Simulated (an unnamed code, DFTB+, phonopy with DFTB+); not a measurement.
## YSe (Fm-3m): a ladder of cost for phonons

Wanted: phonons of YSe (Fm-3m) from tight binding beside DFT, with their cost.

Program: the unnamed code. Level of theory: DFT PBEsol, scalar-relativistic, plane waves, PAW (first level). Results are calculated unless marked as measured.

**1. Starting point**

The structure is cubic, space group Fm-3m (No. 225). Conventional cell: a = 5.703 Å, b = 5.703 Å, c = 5.703 Å, α = 90.00°, β = 90.00°, γ = 90.00°. Nearest to Y lie 6 Se at 2.85 Å. Nearest to Se lie 6 Y at 2.85 Å. Farther neighbours and most contacts between anions are not listed.

As a file:

```cif
data_structure
_symmetry_space_group_name_H-M 'P 1'
_symmetry_Int_Tables_number 1
_cell_length_a 4.0326
_cell_length_b 4.0326
_cell_length_c 4.0326
_cell_angle_alpha 60.000
_cell_angle_beta 60.000
_cell_angle_gamma 60.000
_cell_volume 46.37
loop_
_atom_site_label
_atom_site_type_symbol
_atom_site_fract_x
_atom_site_fract_y
_atom_site_fract_z
_atom_site_occupancy
Y1 Y 0.50000 0.50000 0.50000 1
Se2 Se 0.00000 0.00000 0.00000 1
```

**2. A first look**

A cheap run with smearing and empty bands tells whether the crystal has a gap, which sets the smearing width and the k meshes later on.

Contents of input.yaml:

```yaml
crystal:
  lattice:
    - [-2.8515, 0.0, 2.8515]
    - [0.0, 2.8515, 2.8515]
    - [-2.8515, 2.8515, 0.0]
  atoms:
    - { symbol: "Y", position: [0.5, 0.5, 0.5] }
    - { symbol: Se, position: [0.0, 0.0, 0.0] }
kpoints:
  mp_grid: { grid: [6, 6, 6] }
hamiltonian:
  xc: pbesol
scf:
  occupations: { method: gaussian, width: 0.1 }
output:
  forces: true
  stress: true
  eigenvalues: true
```

Started as:

```console
$ dft run input.yaml --threads 2 --pin off --max-ram 5120MiB --backend cpu --events-out ev --progress --plain --runs-dir out
```

Numbers of over 12 decimals in the logs are rounded to 6 here.

The program printed:

```text
Engine: dft, x86_64-unknown-linux-gnu
Pseudopotentials: kind: paw
Pseudopotential: Y, paw, valence charge 11, recommended cutoff 420 eV (normal), Y.paw
Pseudopotential: Se, paw, valence charge 16, recommended cutoff 420 eV (normal), Se.paw
Functional definition: PBEsol
  exchange = pbesol_x
  correlation = pbesol_c
Crystal: 2 atoms, lattice volume = 46.371 Å³
Basis set: ecut = 420 eV, 893 PW (Γ), exchange–correlation on 54×54×54 points (8 copies of the dense FFT grid, shifted against one another)
Bands: 18, of which v1, the nominal top of the filled ones, is band 14 counted from 1 (13 counted from 0)
Symmetry: 48 space group operations
Space group: Fm-3m (ITA 225), of the structure as read, at distance tolerance 3.6e-5 Å
k-points: 16 of 216
Non-local potential: Y, projectors of the file, l = 0: 3, l = 1: 2, l = 2: 2, l = 3: 1
Non-local potential: Se, projectors of the file, l = 0: 2, l = 1: 2, l = 2: 3, l = 3: 1
[...]
E_ewald      = -2666.420173
  E_core_change = 1.157223  (= ΣΔE_core)
  E_smearing   = -0.001721  (= −TS)
  E_closure    = 0.000000  (closes the sum)
  Σ components = -9223.022785   (vs F -9223.022785, Δ=0.00e0)
--- Forces (eV/Å), atoms counted from 1 ---
  atom   1  Y     -0.00000000    -0.00000000     0.00000000
  atom   2  Se     0.00000000     0.00000000    -0.00000000
  max |Σ_I F_I| component: 2.63e-29 eV/Å
--- Stress (GPa, compression-positive) ---
       -0.600473       0.000000       0.000000
        0.000000      -0.600473      -0.000000
        0.000000       0.000000      -0.600473
  P = ⅓ Tr σ = -0.6005 GPa (-6.005 kbar)
--- Band table (eV; the first three rows and the last of 16) ---
  k-point 0: bands = [... 10 lower, 9.9367, 9.9367, 9.9367, 12.6849, 12.6849, 12.6849, 13.4868, 13.4868]
  k-point 1: bands = [... 10 lower, 8.4930, 9.2272, 9.2272, 12.8998, 13.1622, 13.1622, 14.6766, 14.6766]
  k-point 2: bands = [... 10 lower, 6.7234, 8.3483, 8.3483, 13.5045, 14.3069, 14.3069, 16.6318, 16.9804]
  k-point 15: bands = [... 10 lower, 7.6084, 8.0154, 8.2216, 12.4142, 15.0321, 15.1277, 16.0309, 16.1724]
[key lines of the parts left out:]
SCF converged after 6 iterations
Free energy (F): -9223.022785 eV
Fermi energy:    12.947059 eV
```

Wall time 0.26 s (2 threads of AMD EPYC 9R45, shared host); peak memory 0.35 GiB; 0.44 s of CPU time.

Worked out from the results:

```
pressure          : -0.6005 GPa
volume per atom   : 23.19 Å³
gap on the k-mesh : 0 eV
```

No gap opens on this mesh, so smearing is kept; the start stands at -0.60 GPa.

**3. Relaxation**

Harmonic phonons need atoms free of forces, and the cell at zero pressure is wanted, so the reference level first brings cell and atoms to rest.

Changes to input.yaml since step 2:

```diff
@@ -9,3 +9,3 @@
 kpoints:
-  mp_grid: { grid: [6, 6, 6] }
+  mp_grid: { grid: [12, 12, 12] }
 hamiltonian:
@@ -18 +18,6 @@
   eigenvalues: true
+relax:
+  adjacent_minimum: "off"
+  f_tol: 0.005
+  max_steps: 80
+  cell: { stress_tol: 0.05 }
```

The program printed:

```text
[...]
Crystal: 2 atoms, lattice volume = 46.371 Å³
Basis set: ecut = 420 eV, 893 PW (Γ), exchange–correlation on 54×54×54 points (8 copies of the dense FFT grid, shifted against one another)
Bands: 18, of which v1, the nominal top of the filled ones, is band 14 counted from 1 (13 counted from 0)
Symmetry: 48 space group operations
[...]
k-points: 72 of 1728
[...]
SCF iter   1: F=—  HF=-9223.008604 eV  |F-HF|=—  |Δ(HF+E_count)|=         —  Δρ=2.42e-3  dr2=2.82e-3  ethr=1.77e-3  ⟨swp⟩=5.7  Hψ=5981  notcnv=0
[...]
SCF iter   6: F=-9223.006811 eV  HF=-9223.006811 eV  |F-HF|=3.37e-10  |Δ(HF+E_count)|=   1.72e-8  Δρ=2.53e-6  dr2=9.74e-10  ethr=1.36e-10  ⟨swp⟩=2.9  Hψ=4206  notcnv=0
SCF 1 converged in 6 iterations: F = -9223.006811 eV  dr2 = 9.74e-10
[...]
relax step   1: F+E_penalty+E_count = -9223.00681095 eV  Δ(F+E_penalty+E_count) = +0.000e0 eV  max|allowed force component| = 1.287e-29 eV/Å  Δτ_max = 0.0000 Å  P = -0.622 GPa  Ω = 46.371 Å³  (6 SCF iters, dr2 threshold 1.00e-7 eV, accepted)
[...]
relax step   2: F+E_penalty+E_count = -9223.00644190 eV  Δ(F+E_penalty+E_count) = +3.690e-4 eV  max|allowed force component| = 3.418e-30 eV/Å  Δτ_max = 0.0000 Å  P = +0.818 GPa  Ω = 45.614 Å³  energy of the carried Pulay correction = +4.257e-5 eV  (4 SCF iters, dr2 threshold 2.00e-7 eV, rejected (line search))
[...]
relax step   4: F+E_penalty+E_count = -9223.00746597 eV  Δ(F+E_penalty+E_count) = +1.952e-5 eV  max|allowed force component| = 2.301e-30 eV/Å  Δτ_max = 0.0000 Å  P = -0.010 GPa  Ω = 46.041 Å³  stress off target by 9.63e-3 GPa  SCF on the basis re-selected at this cell (its energy is not comparable with the rows above)  (4 SCF iters)
basis re-selected at this cell: Δ(F+E_penalty+E_count) = +1.952e-5 eV, ΔP = +0.000 GPa vs the last step (what re-selecting the basis moved, of the pressure what is left beyond the Pulay correction that the steps carried, after the strain that the cell walked since its last selection, with what the two solves' SCF thresholds leave and, on support functions, any second-order correction that the steps lacked; it is no m [...]
SCF converged after 4 iterations
Free energy (F): -9223.007466 eV
[...]
Internal energy: -9223.004899 eV  (E = F + TS)
E sigma→0 (E₀):  -9223.006182 eV
Entropy (-TS):   -0.002567 eV (-1.284 meV/atom)
Fermi energy:    13.022630 eV
[...]
--- Stress (GPa, compression-positive) ---
       -0.009630      -0.000000      -0.000000
        0.000000      -0.009630      -0.000000
       -0.000000      -0.000000      -0.009630
  P = ⅓ Tr σ = -0.0096 GPa (-0.096 kbar)
--- Band table (eV; the first three rows and the last of 72) ---
  k-point 0: bands = [... 10 lower, 10.0355, 10.0355, 10.0355, 12.7844, 12.7844, 12.7844, 13.5960, 13.5960]
  k-point 1: bands = [... 10 lower, 9.5475, 9.8048, 9.8048, 12.8809, 12.9215, 12.9215, 13.9348, 13.9348]
  k-point 2: bands = [... 10 lower, 8.5840, 9.3178, 9.3178, 13.0050, 13.2662, 13.2662, 14.7984, 14.7984]
  k-point 71: bands = [... 10 lower, 7.8156, 7.9325, 7.9325, 13.8641, 13.8641, 15.3897, 16.0417, 16.3157]
--- Relaxed structure (3 steps of the walk, 2 accepted, 1 SCFs on fresh bases) ---
  F+E_penalty+E_count = -9223.00746597 eV   max|allowed force component| = 2.301e-30 eV/Å   (the final SCF, on the basis selected at the relaxed cell)
  cell:  # Å, volume = 46.0410 Å³
    - [-2.844713, 0, 2.844713]
    - [0, 2.844713, 2.844713]
    - [-2.844713, 2.844713, 0]
  atoms:
    - { symbol: Y, position: [0.5, 0.5, 0.5] }
    - { symbol: Se, position: [0, 0, 0] }
```

Wall time 2.3 s (2 threads); peak memory 0.44 GiB; 4.2 s of CPU time.

The steps of the relaxation:

```csv
step,energy less that of the first step (eV),largest force component (eV/Å),pressure (GPa),volume (Å³)
1,0.0000,0.0000,-0.62,46.37
2,0.0004,0.0000,0.82,45.61
3,-0.0007,0.0000,-0.01,46.04
4*,-0.0007,0.0000,-0.01,46.04
```

Relaxation steps marked * repeat the geometry before them on a plane-wave basis chosen anew for their cell, so energy and pressure can jump there. Relaxation step 2 was tried and not accepted.

Forces are held to the 48 operations that the run works with; a distortion that breaks them can't arise in this run.

```csv
"conventional cell, symmetrised",before,after,change
a (Å),5.703,5.689,-0.2 %
b (Å),5.703,5.689,-0.2 %
c (Å),5.703,5.689,-0.2 %
volume (Å³/atom),23.19,23.02,-0.7 %
```

The relaxed structure:

```cif
data_structure
_symmetry_space_group_name_H-M 'P 1'
_symmetry_Int_Tables_number 1
_cell_length_a 4.0230
_cell_length_b 4.0230
_cell_length_c 4.0230
_cell_angle_alpha 60.000
_cell_angle_beta 60.000
_cell_angle_gamma 60.000
_cell_volume 46.04
loop_
_atom_site_label
_atom_site_type_symbol
_atom_site_fract_x
_atom_site_fract_y
_atom_site_fract_z
_atom_site_occupancy
Y1 Y 0.50000 0.50000 0.50000 1
Se2 Se 0.00000 0.00000 0.00000 1
```

Worked out from the results:

```yaml
pressure: -0.009630 GPa
volume_per_atom: 23.02 Å³
```

**4. Tight relaxation**

Linear response wants forces and stress near zero, so the relaxation is tightened. Mesh or smearing change with it, which can move the cell a little.

Contents of input.yaml:

```yaml
crystal:
  lattice:
    - [-2.8447126552, 0.0, 2.8447126552]
    - [0.0, 2.8447126552, 2.8447126552]
    - [-2.8447126552, 2.8447126552, 0.0]
  atoms:
    - { symbol: "Y", position: [0.5, 0.5, 0.5] }
    - { symbol: Se, position: [0.0, 0.0, 0.0] }
kpoints:
  mp_grid: { grid: [12, 12, 12] }
hamiltonian:
  xc: pbesol
scf:
  occupations: { method: methfessel_paxton, width: 0.15 }
output:
  forces: true
  stress: true
  eigenvalues: true
  write_density: true
  write_potential: true
  elf: true
  volumetric_format: npy
relax:
  adjacent_minimum: "off"
  f_tol: 0.001
  max_steps: 60
  cell: { stress_tol: 0.01 }
```

The program printed:

```text
[...]
Crystal: 2 atoms, lattice volume = 46.041 Å³
Basis set: ecut = 420 eV, 893 PW (Γ), exchange–correlation on 54×54×54 points (8 copies of the dense FFT grid, shifted against one another)
Bands: 18, of which v1, the nominal top of the filled ones, is band 14 counted from 1 (13 counted from 0)
Symmetry: 48 space group operations
[...]
k-points: 72 of 1728
[...]
SCF iter   1: F=—  HF=-9223.007199 eV  |F-HF|=—  |Δ(HF+E_count)|=         —  Δρ=2.44e-3  dr2=2.85e-3  ethr=1.77e-3  ⟨swp⟩=5.5  Hψ=5865  notcnv=0
[...]
SCF iter   5: F=-9223.005423 eV  HF=-9223.005423 eV  |F-HF|=1.27e-8  |Δ(HF+E_count)|=   1.34e-7  S|Δr|=    0.00e0  Δρ=1.33e-5  dr2=3.61e-8  ethr=3.70e-10  ⟨swp⟩=6.5  Hψ=7866  notcnv=0
SCF 1 converged in 5 iterations: F = -9223.005423 eV  dr2 = 3.61e-8
[...]
relax step   1: F+E_penalty+E_count = -9223.00542313 eV  Δ(F+E_penalty+E_count) = +0.000e0 eV  max|allowed force component| = 1.921e-29 eV/Å  Δτ_max = 0.0000 Å  P = -0.024 GPa  Ω = 46.041 Å³  (5 SCF iters, dr2 threshold 1.00e-7 eV, accepted)
[...]
relax step   2: F+E_penalty+E_count = -9223.00542415 eV  Δ(F+E_penalty+E_count) = -1.017e-6 eV  max|allowed force component| = 7.823e-30 eV/Å  Δτ_max = 0.0000 Å  P = +0.031 GPa  Ω = 46.012 Å³  energy of the carried Pulay correction = +1.668e-6 eV  (4 SCF iters, dr2 threshold 1.47e-9 eV, rejected (line search))
[...]
relax step   4: F+E_penalty+E_count = -9223.00542483 eV  Δ(F+E_penalty+E_count) = +1.819e-12 eV  max|allowed force component| = 9.992e-30 eV/Å  Δτ_max = 0.0000 Å  P = -0.000 GPa  Ω = 46.028 Å³  stress off target by 1.63e-5 GPa  SCF on the basis re-selected at this cell (its energy is not comparable with the rows above)  (4 SCF iters)
[...]
SCF converged after 4 iterations
Stability not checked: this state was not tested for a lower state beside it, because cold or Methfessel-Paxton smearing, or corrected tetrahedra, fill the levels in a way that the test cannot read (fill_not_monotonic; see scf.lower_state_search)
Free energy (F): -9223.005425 eV
[...]
Internal energy: -9223.007846 eV  (E = F + TS)
E sigma→0 (E₀):  -9223.006030 eV
Entropy (-TS):   0.002422 eV (1.211 meV/atom)
Fermi energy:    13.031628 eV
Step filling:    the computed levels leave a gap of 0.0181 eV = 0.1 smearing widths at the electron count; against every level under it full and every level over it empty, smearing changes F+E_penalty+E_count by +1.020 meV and its σ→0 estimate by +0.415 meV
[...]
--- Stress (GPa, compression-positive) ---
       -0.000016       0.000000       0.000000
        0.000000      -0.000016      -0.000000
       -0.000000      -0.000000      -0.000016
  P = ⅓ Tr σ = -0.0000 GPa (-0.000 kbar)
--- Band table (eV; the first three rows and the last of 72) ---
  k-point 0: bands = [... 10 lower, 10.0394, 10.0394, 10.0394, 12.7881, 12.7881, 12.7881, 13.6000, 13.6000]
  k-point 1: bands = [... 10 lower, 9.5514, 9.8086, 9.8086, 12.8847, 12.9252, 12.9252, 13.9390, 13.9390]
  k-point 2: bands = [... 10 lower, 8.5876, 9.3214, 9.3214, 13.0090, 13.2701, 13.2701, 14.8030, 14.8030]
  k-point 71: bands = [... 10 lower, 7.8188, 7.9360, 7.9360, 13.8683, 13.8683, 15.3947, 16.0470, 16.3208]
--- Relaxed structure (3 steps of the walk, 2 accepted, 1 SCFs on fresh bases) ---
[...]
cell:  # Å, volume = 46.0282 Å³
    - [-2.844449, 0, 2.844449]
    - [0, 2.844449, 2.844449]
    - [-2.844449, 2.844449, 0]
  atoms:
    - { symbol: Y, position: [0.5, 0.5, 0.5] }
    - { symbol: Se, position: [0, 0, 0] }
```

Elapsed: 2.3 s, on 2 threads; peak memory 0.46 GiB; 4.2 s of CPU time.

Little changed from the start: no atom moved by 0.005 Å and no cell edge by 0.1 %.

Worked out from the results:

- pressure: -1.63e-5 GPa
- volume per atom: 23.01 Å³

The pressure is down to 1.6e-5 GPa, small enough for phonons.

**5. Linear response in the unnamed code**

Linear response needs no supercell and no finite shift, so it serves as the reference.

Contents of input.yaml:

```yaml
crystal:
  lattice:
    - [-2.8444485778, 0.0, 2.8444485778]
    - [0.0, 2.8444485778, 2.8444485778]
    - [-2.8444485778, 2.8444485778, 0.0]
  atoms:
    - { symbol: "Y", position: [0.5, 0.5, 0.5] }
    - { symbol: Se, position: [0.0, 0.0, 0.0] }
kpoints:
  mp_grid: { grid: [12, 12, 12] }
hamiltonian:
  xc: pbesol
scf:
  occupations: { method: methfessel_paxton, width: 0.15 }
output:
  eigenvalues: true
phonons:
  method: dfpt
  qmesh: [3, 3, 3]
  temperatures: { t_max: 1000, t_step: 50 }
  qpath:
    path:
      - [[0.0, 0.0, 0.0], [0.0, 0.5, 0.5], [0.0, 0.625, 0.375]]
      - [[-0.375, 0.375, 0.0], [0.0, 0.0, 0.0], [0.0, 0.5, 0.0], [-0.25, 0.5, 0.25], [0.0, 0.5, 0.5]]
    npoints: 12
```

The program printed:

```text
[...]
Crystal: 2 atoms, lattice volume = 46.028 Å³
Basis set: ecut = 420 eV, 893 PW (Γ), exchange–correlation on 54×54×54 points (8 copies of the dense FFT grid, shifted against one another)
Bands: 18, of which v1, the nominal top of the filled ones, is band 14 counted from 1 (13 counted from 0)
Symmetry: 48 space group operations
k-points: 72 of 1728
[...]
SCF iter   1: F=—  HF=-9223.007054 eV  |F-HF|=—  |Δ(HF+E_count)|=         —  Δρ=2.32e-3  dr2=2.54e-3  ethr=1.77e-3  ⟨swp⟩=5.6  Hψ=13318  notcnv=0
automatic band count: the SCF goes on with 22 bands, as 18 were too few: they end inside the smearing window of the response
[...]
SCF iter   2: F=—  HF=-9223.005416 eV  |F-HF|=—  |Δ(HF+E_count)|=   1.64e-3  S|Δr|=    0.00e0  Δρ=1.02e-3  dr2=2.28e-4  ethr=9.40e-6  ⟨swp⟩=2.0  Hψ=3112  notcnv=0
[...]
SCF iter   8: F=-9223.005425 eV  HF=-9223.005425 eV  |F-HF|=1.82e-12  |Δ(HF+E_count)|=  1.82e-12  S|Δr|=    0.00e0  Δρ=4.06e-8  dr2=4.19e-13  ethr=1.00e-12  ⟨swp⟩=8.1  Hψ=7061  notcnv=0
SCF 1 converged in 8 iterations: F = -9223.005425 eV  dr2 = 4.19e-13
[...]
phonons: the bands overlap, so this run is a metal and interpolates without the dipole-dipole term. If the crystal is really an insulator or semiconductor, its LO-TO splitting is missing
NSCF: frozen V_eff on 72 k-points
[...]
DFPT response loops at q = (0, 0, 0) (fractional): preconditioner auto → Kerker (q_TF=auto, 2.496 Å⁻¹) (partly filled bands, converged f_vac=0.000); β = 1.00, the filter's whole step (`scf.mixing.beta` (0.50) is not read by the response loops under this deck's `scf.mixing.preconditioner`; to damp them name `kerker` or `kerker_dos`, under which they read `scf.mixing.beta`, and type it under 1.00, their step now; both keys bind the ground state too); Broyden in place of MSR1
[...]
SCF converged after 8 iterations
[...]
Free energy (F): -9223.005425 eV
[...]
Internal energy: -9223.007846 eV  (E = F + TS)
E sigma→0 (E₀):  -9223.006030 eV
Entropy (-TS):   0.002422 eV (1.211 meV/atom)
Fermi energy:    13.031628 eV
[...]
--- Band table (eV; the first three rows and the last of 72) ---
  k-point 0: bands = [... 10 lower, 10.0394, 10.0394, 10.0394, 12.7881, 12.7881, 12.7881, 13.6000, 13.6000, ... 4 higher]
  k-point 1: bands = [... 10 lower, 9.5514, 9.8086, 9.8086, 12.8847, 12.9252, 12.9252, 13.9390, 13.9390, ... 4 higher]
  k-point 2: bands = [... 10 lower, 8.5876, 9.3214, 9.3214, 13.0090, 13.2701, 13.2701, 14.8030, 14.8030, ... 4 higher]
  k-point 71: bands = [... 10 lower, 7.8188, 7.9360, 7.9360, 13.8683, 13.8683, 15.3947, 16.0470, 16.3208, ... 4 higher]
--- Phonons (Γ-DFPT): 2 representative perturbations + reference (Σ response iterations 6) ---
  ASR residual: 3.602e-5 → 0.000e0 eV/Å²; symmetrization residual: 1.216e-5 eV/Å²
  ASR residual per site (eV/Å²): 3.60e-5 7.63e-6
  Γ frequencies (cm⁻¹): 0.00 0.00 0.00 213.67 213.67 213.67
--- Phonons (arbitrary-q DFPT): 4 irreducible q on the 3×3×3 mesh ---
  q = [0.0000, 0.0000, 0.0000] (star 1, of the zone-centre solve; hermiticity 3.46e-6, symmetrization 2.13e-11): 0.00 0.00 0.00 213.67 213.67 213.67
  q = [0.0000, 0.0000, 0.3333] (star 8, 2 solved perturbations on 936 of 1728 k-point pairs; hermiticity 1.16e-6, symmetrization 2.14e-11): 104.05 104.05 118.04 187.76 188.92 188.92
  q = [0.0000, 0.3333, 0.3333] (star 6, 4 solved perturbations in 1608 linear systems a pass and spin channel, the states on 510 of 1728 k-point pairs; hermiticity 4.20e-6, symmetrization 1.21e-11): 59.57 59.57 91.89 190.04 210.06 210.06
[...]
sum rule: each row above includes the acoustic sum rule's correction from the zone centre's row sums; it moved no ω² by more than (0.33 cm⁻¹)²
  mesh force constants: q→R imaginary residual 2.10e-16; ASR residual 3.602e-5 → 0.000e0 eV/Å²; symmetrization residual 8.882e-15 eV/Å²
  interpolated dispersion: 74 rows × 6 modes
  density of states and harmonic sums: on the 21×21×21 q-mesh, interpolated from the force constants of a 3×3×3 supercell (no non-analytic term)
  largest difference from the sums on the solved wave vectors: F 3.02e-2 eV, S 3.98e-5 and C_V 9.55e-6 eV/K
  zero-point energy: 0.052849 eV/cell   skipped modes (ω ≤ 0): 3   left out of the sums: 5.40e-5 of the cell's modes: C_V's classical limit lies that fraction below 3 k_B per atom; for a crystal, a wire or a layer, F and S can be off by more, and a phonons.interpolated_qmesh denser along its periods is the remedy for the sampling
```

Run time: 88 s. Hardware: 2 threads; peak memory 2.1 GiB.

Numbers from this step:

```
sum-rule residual before enforcement                               : 3.60e-5 eV/Å²
lowest frequency on the path                                       : 0 cm⁻¹
share of modes beyond 3i cm⁻¹ on the dense interpolated mesh       : 0
mean frequency                                                     : 142.1 cm⁻¹
Debye temperature (second moment)                                  : 284 K
logarithmic mean frequency                                         : 129.1 cm⁻¹
highest optical zone-centre mode (no LO-TO term)                   : 213.7 cm⁻¹
lowest optical zone-centre mode                                    : 213.7 cm⁻¹
lowest mode on the q mesh (acoustic ones at the zone centre apart) : 59.57 cm⁻¹
zero-point energy per atom                                         : 26.42 meV
heat capacity at 300 K                                             : 23.87 J/(mol atoms K)
vibrational entropy at 300 K                                       : 37.45 J/(mol atoms K)
```

Frequencies (cm⁻¹) at each irreducible wavevector; negative means imaginary. Frequencies by wavevector:

```csv
q (fractions),star,mode 1,mode 2,mode 3,mode 4,mode 5,mode 6
0 0 0,1,0,0,0,213.7,213.7,213.7
0 0 0.3333,8,104,104,118,187.8,188.9,188.9
0 0.3333 0.3333,6,59.57,59.57,91.89,190,210.1,210.1
0 0.3333 -0.3333,12,69.19,95.43,105.5,188.2,188.6,206.6
```

No LO-TO term; unit eigenvectors of the mass-weighted matrix. The modes at Γ (shares of kinetic energy by element, %):

```csv
mode,frequency (cm⁻¹),symmetry,Y %,Se %
1,0.0,T1u,53,47
2,0.0,T1u,53,47
3,0.0,T1u,53,47
4,213.7,T1u,47,53
5,213.7,T1u,47,53
6,213.7,T1u,47,53
```

Displacements in mode 5 (213.7 cm⁻¹), the largest set to 1:
```
Y1  -0.85 -0.89  0.71
Se2  0.96  1.00 -0.80
```

The lowest mode on the 3×3×3 mesh, acoustic ones at Γ apart, lies at 60 cm⁻¹.

[end of part 1 of 3]

[Host names and launcher messages were left out of these logs when they were recorded.]

[Logs are printed without paths, hosts, clocks, repeated set-up lines and the standing remarks that a program may print on its own settings, such as how far it seeks lower states.]

[Hosts, paths, dates, database ids (printed as entryN), source tags and the programs' standing remarks are cut or masked in the printed files.]
